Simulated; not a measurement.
# The vacancy V_O (site 1) in NbPO5 (P4/nmm) at charge +2, part 2 of 2

Wanted: the geometry of V_O (site 1) at charge +2 in NbPO5 (P4/nmm), and the states that it brings. We take a cell of 56 host atoms with 1 O taken out.

Plane-wave PAW DFT, PBEsol; relaxation and single points of a defect supercell at fixed charge in a uniform background.

So far. Step 2 (Relaxation, PBEsol): Among the atoms that came to bonding distance: P34–O43 1.59 Å (from 3.43).

## (3) Levels and charges at this geometry

Level of this step: plane-wave PAW DFT, PBEsol; single point of a charged defect supercell on the structure relaxed with PBEsol.

The relaxed structure is kept and the sampling changed to a 2×2×2 shifted mesh. This run also reports how far each state near the gap is spread.

The sampling is now a 2×2×2 shifted mesh.

qp2.point/input.yaml

```yaml
crystal:
  checkpoint: "../qp2.relax.run"
  host: checkpoint
total_charge: 2
basis:
  ecutwfc: 420
  xc_grid: 2
hamiltonian:
  xc: pbesol
kpoints:
  mp_grid: { grid: [2, 2, 2], shift: [0.5, 0.5, 0.5] }
scf:
  occupations: { method: fermi_dirac, width: 0.01 }
  max_iter: 80
output:
  forces: true
  eigenvalues: true
  charged_corrections:
    epsilon: [4.22, 4.22, 4.06]
    static_epsilon: [14.19, 14.19, 7.81]
    defect_position: [0.596732, 0.403268, 0.644884]
  eigenstates: { localisation: true }
  populations: true
  band_densities: [{ bands: [v1, v1] }, { bands: [c1, c1] }]
  write_density: true
  write_potential: true
  volumetric_format: npy
  elf: true
checkpoint:
  read: "../qp2.relax.run"
  write: "../qp2.point.run"
  compress: false
  write_wavefunctions: false
  write_every: 100000
```

The run is started by

```bash
> dft run input.yaml --threads 4 --pin off --max-ram 6594MiB --backend cpu --events-out ev --progress --plain --runs-dir out
```

Numbers of over 12 decimals in the logs are rounded to 6 here.

What it wrote:

```text
[...]
crystal.checkpoint: the structure is that of <dir>, a `relax` run, at its step 20: its result, under pbesol at a charge of 2 e; 55 atoms read, 0 with a starting moment; crystal.structure_sha256 for this input is
[...]
Crystal: 55 atoms, lattice volume = 677.446 Å³
Basis set: ecut = 420 eV, 13311 PW (Γ), exchange–correlation on 128×128×120 points (8 copies of the dense FFT grid, shifted against one another)
Bands: 243, of which v1, the nominal top of the filled ones, is band 188 counted from 1 (187 counted from 0)
Symmetry: 1 space group operations
[...]
k-points: 4 of 8 (time reversal used)
[...]
Stability of the state it starts from, as read at its close in the unpolarized treatment: not read negative (Ritz values of 1 − χ₀K, real part plus size of imaginary part, from 1.1 to 1.2, by its mixing steps under no symmetry)
[...]
iter 1 solved again at ethr=1.84e-5 eV; its pass at ethr=3.10e-3 eV (dr2=6.93e-2 eV) is discarded
[...]
SCF iter  10: F=-63809.956202 eV  HF=-63809.956202 eV  |F-HF|=5.59e-9  |Δ(HF+E_count)|=   2.93e-8  Δρ=1.39e-6  dr2=1.33e-8  ethr=2.66e-11  ⟨swp⟩=10.2  Hψ=6076  notcnv=0
SCF 1 converged in 10 iterations: F = -63809.956202 eV  dr2 = 1.33e-8
[...]
SCF converged after 10 iterations
Free energy (F): -63809.956202 eV
[...]
Internal energy: -63809.956202 eV  (E = F + TS)
E sigma→0 (E₀):  -63809.956202 eV
Fermi energy:    6.879855 eV
[...]
--- Forces (eV/Å), atoms counted from 1 ---
  atom   1  Nb     0.19808081     0.00083941     0.25780325
  atom   2  Nb    -0.62706159    -0.00001148    -0.02196464
  [... 6 atoms left out ...]
  atom   9  O     -0.00048240     0.03652626     0.00787322
  [... 6 atoms left out ...]
  atom  16  O      0.53761936     0.00026126    -0.06216363
  [... 13 atoms left out ...]
  atom  30  Nb    -0.59516172    -0.00050651    -0.01421628
  [... 3 atoms left out ...]
  atom  34  P      0.08014647    -0.00018834    -0.02288855
  [... 2 atoms left out ...]
  atom  37  O      0.04013383     0.01092486     0.00760449
  [... 2 atoms left out ...]
  atom  40  O      0.04065258    -0.01078035     0.00795009
  [... 3 atoms left out ...]
  atom  44  O      0.56755172     0.00038842     0.06368769
  [... 6 atoms left out ...]
  atom  51  O      0.01572711     0.00003445    -0.00334307
  [... 1 atom left out ...]
  atom  53  O      0.01515277    -0.00001928    -0.00317609
  atom  54  O     -0.00708640    -0.00017519    -0.00503675
  [... 1 atom left out ...]
  max |Σ_I F_I| component: 1.38e-5 eV/Å
[...]
F Makov-Payne    = n/a  (the rows are of the electrons' constant alone; dft place-levels tells what screens the charge)
[...]
--- Band table (eV) ---
[...]
[... further k-points left out ...]
--- Löwdin populations: 55 sites ---
  site symbol       q [e]
     0     Nb     11.3506
     1     Nb     11.3774
  [... 6 atoms left out ...]
     8      O      6.6697
  [... 6 atoms left out ...]
    15      O      6.4531
  [... 13 atoms left out ...]
    29     Nb     11.3665
  [... 3 atoms left out ...]
    33      P      2.8021
  [... 2 atoms left out ...]
    36      O      6.6736
  [... 2 atoms left out ...]
    39      O      6.6735
  [... 3 atoms left out ...]
    43      O      6.4973
  [... 6 atoms left out ...]
    50      O      6.6665
  [... 1 atom left out ...]
    52      O      6.6665
    53      O      6.6339
  [... 1 atom left out ...]
  spilling = 0.010846 (of n_electrons = 376.000000)
--- Band densities, each state counted as filled ---
  window                                       electrons  max residual (eV)  cut levels
  bands: [v1, v1]                               2.000000             3.5e-9           0
  bands: [c1, c1]                               2.000000             2.5e-4           0
```

The job ended after 55 s (4 threads of Arm Neoverse V2, shared host; peak memory 3.1 GiB; 3.5 min of CPU time).

Under PBEsol at a 2×2×2 shifted mesh the largest force component on this structure is 0.63 eV/Å, so it isn't at rest in these settings.

States next to the filling edge at the first k-point, on the run's own zero (eigenstates.tsv). The participation number counts the atoms that a state is spread over, of 55; bands count from 0.

```tsv
spin	band	energy (eV)	occupation	participation	largest share on	share
both	182	5.036	2.00	28.6	O46	0.06
both	183	5.124	2.00	23.5	O12	0.09
both	184	5.182	2.00	25.5	O16	0.07
both	185	5.300	2.00	25.8	O10	0.08
both	186	5.345	2.00	24.4	O10	0.09
both	187	5.438	2.00	22.6	O18	0.07
both	188	8.322	0.00	3.8	Nb1	0.49
both	189	8.340	0.00	3.7	Nb1	0.50
both	190	8.806	0.00	7.6	Nb1	0.25
both	191	8.875	0.00	7.3	Nb29	0.27
both	192	9.001	0.00	9.8	Nb2	0.26
```

Under PBEsol at the first k-point of a 2×2×2 shifted mesh, the highest filled state is spread over 23 of 55 atoms, and the lowest empty one, 2.88 eV above it, is spread over 4 of 55 atoms.

Löwdin populations of the atoms near the centre, and their excess over far atoms of the same element, which can also hold differences between inequivalent host sites (the log counts sites from 0):

```tsv
atom	distance from the centre (Å)	electrons	excess
Nb30	2.22	11.367	0.003
O16	2.56	6.453	-0.181
O37	2.57	6.674	0.039
O40	2.57	6.674	0.039
O54	2.59	6.634	0.000
P34	2.63	2.802	0.015
O44	2.64	6.497	-0.137
O51	2.72	6.667	0.032
```

Smooth density of the highest filled band in the ab plane at fractional z = 0.642, through the centre, with atoms of Nb and O within 0.45 Å of it.

Ten steps, logarithmic in the rise over the least value, from '_' (0.000 Å⁻³) to '@' (0.051 Å⁻³), each cell a mean:
```
____..--::..__..::====..____________________________
__..--++==..__..--****==::__________........________
..==++==--..__..::==****==..______..--====--::..____
..--==::__________..==++--______..--++####**==::____
__..::..__________..::::..______::++%%@@@@@@**==..__
________________......________..--**%%@@@@@@##==::__
........____________....______..::++##@@@@%%**--..__
::--==::____..____..----::______..--++****++==::..__
::****--::....__..::++++--________..::----::..______
::==****==::....::++++==::____________....__________
__..==**==..____::====..____________________________
____..::..________....______________________....____
________________________________________..::====..__
________________________________________..--****==::
________..::::::..______________________..::==++**--
______..--++++++--..________________________..====::
____..--**%%%%##++--..______________________........
____::==##@@@@@@**--..______________________________
____::==##@@@@@@**--..______......______________..__
..__..--**%%@@%%++--..____..--==::____________..::::
..____::==****++--..______::++**--....________--++==
..____..::------..________::==++**==..____::==++**++
__________......____________..==++--..____::++**==..
________________......________..::..______..::--::__
```
Columns run along a (9.1 Å), rows up along b (9.1 Å). Atoms in or near the plane, at fractional coordinates: Nb at (0.25, 0.75), Nb at (0.77, 0.23), O at (0.23, 0.23), O at (0.77, 0.77), O at (0.10, 0.90), O at (0.40, 0.90), O at (0.90, 0.41), O at (0.10, 0.60), O at (0.60, 0.10), O at (0.40, 0.60), O at (0.92, 0.09).

Smooth density of the lowest empty band in the ab plane at fractional z = 0.642, through the centre, with atoms of Nb and O within 0.45 Å of it.

Ten steps, logarithmic in the rise over the least value, from '0' (0.000 Å⁻³) to '9' (0.087 Å⁻³), each cell a mean:
```
34310000002332100000000002
34531000025431100000000001
13442233145310000000000000
00222677422100000000000000
00026999731000000000000000
00048999851000000000000000
00037999841000000000000000
00114788522100000000000000
01441344155310000000000000
24542000146531000000000001
33310000014531000000000001
22200000002211000000000001
11100000000000000000000100
00000000000000000000000220
00000000000000000000000110
00000000000000000011110000
00000000000000000122220000
00000000000000000122210000
00000000000000000122211000
00000000000000000111111000
00000000000000110000011000
00000000000000121000000121
01100000000110011000000121
22210000001221000000000000
```
Columns run along a (9.1 Å), rows up along b (9.1 Å). Atoms in or near the plane, at fractional coordinates: Nb at (0.25, 0.75), Nb at (0.77, 0.23), O at (0.23, 0.23), O at (0.77, 0.77), O at (0.10, 0.90), O at (0.40, 0.90), O at (0.90, 0.41), O at (0.10, 0.60), O at (0.60, 0.10), O at (0.40, 0.60), O at (0.92, 0.09).

ELF in the ab plane at fractional z = 0.642, through the centre, with atoms of Nb and O within 0.45 Å of it. It is the smooth field of the valence electrons, not physical close to the nuclei.

Ten even steps from '0' (0.00) to '9' (0.83), each cell a mean:
```
47998402799984332100002443
69889613995795210000000012
79779512886895100024420002
69996333489983000279984001
36753688436641001599997200
01114888711100002699898300
13433888524420001589996200
68984455479973000257762001
89788312787895000013310003
88579613985795100000000014
79899512899984000000001223
47876201478752000000146664
43321000012210000001589998
52100000000000000002799579
51000011000000000001498689
30002565200000000012248998
10037998620000000168753564
00159999840000221388785110
00159989840003674387585222
30038999620017998458874687
61003675200038978833437999
72000121000148857951169769
72100000012237989951179889
43453100356644777620047897
```
Columns run along a (9.1 Å), rows up along b (9.1 Å). Atoms in or near the plane, at fractional coordinates: Nb at (0.25, 0.75), Nb at (0.77, 0.23), O at (0.23, 0.23), O at (0.77, 0.77), O at (0.10, 0.90), O at (0.40, 0.90), O at (0.90, 0.41), O at (0.10, 0.60), O at (0.60, 0.10), O at (0.40, 0.60), O at (0.92, 0.09).

## (4) What came out

* charge: +2
* total moment: none, the run has no spin polarisation
* energy gained in the first finished relaxation of this state as set up: 6.74 eV, from the randomly displaced start
* largest displacement from the ideal sites: 1.10 Å
* atoms nearest to the centre: Nb 2.22, O 2.56, O 2.57, O 2.57, O 2.59, P 2.63, O 2.64 Å
* highest filled state at the first k-point: spread over 23 of 55 atoms
* lowest empty state at the first k-point: 2.88 eV above it, spread over 4 of 55 atoms

In words: At charge +2 the cell relaxes by 6.74 eV from its start (a figure that depends in part on that start) in its first finished relaxation; after the last one (PBEsol) atoms stand up to 1.10 Å from the ideal sites; at the first k-point the highest filled state is spread over 23 of 55 atoms and the lowest empty one lies 2.88 eV above it. The energy fell by 6.738 eV from the randomly displaced start; against the sites as typed, P34 ends farthest off, by 1.10 Å, once the mean shift is taken out. Atoms in the farther half of the cell moved by 0.11 Å (median): the host may distort by itself, the coarse k-points may move its atoms, or the cell is too small for the defect's strain, so these moves and energies may not be those of an isolated defect. Keep in mind: the images are only 8.1 Å apart; PBEsol makes the gap too small and tends to spread out bound carriers; force components of up to 0.63 eV/Å remain in a run at the final settings.

[Logs are printed without paths, hosts, clocks, repeated set-up lines and the standing remarks that a program may print on its own settings, such as how far it seeks lower states.]

[Hosts, paths, dates, database ids (printed as entryN), source tags and the programs' standing remarks are cut or masked in the printed files.]

[A defect's name tells the site on which it was built; relaxed atoms can leave that site.]

[For some hosts the program warned that the k-mesh of the response run may be too coarse for force constants and the static dielectric constant; such warnings are not shown here.]
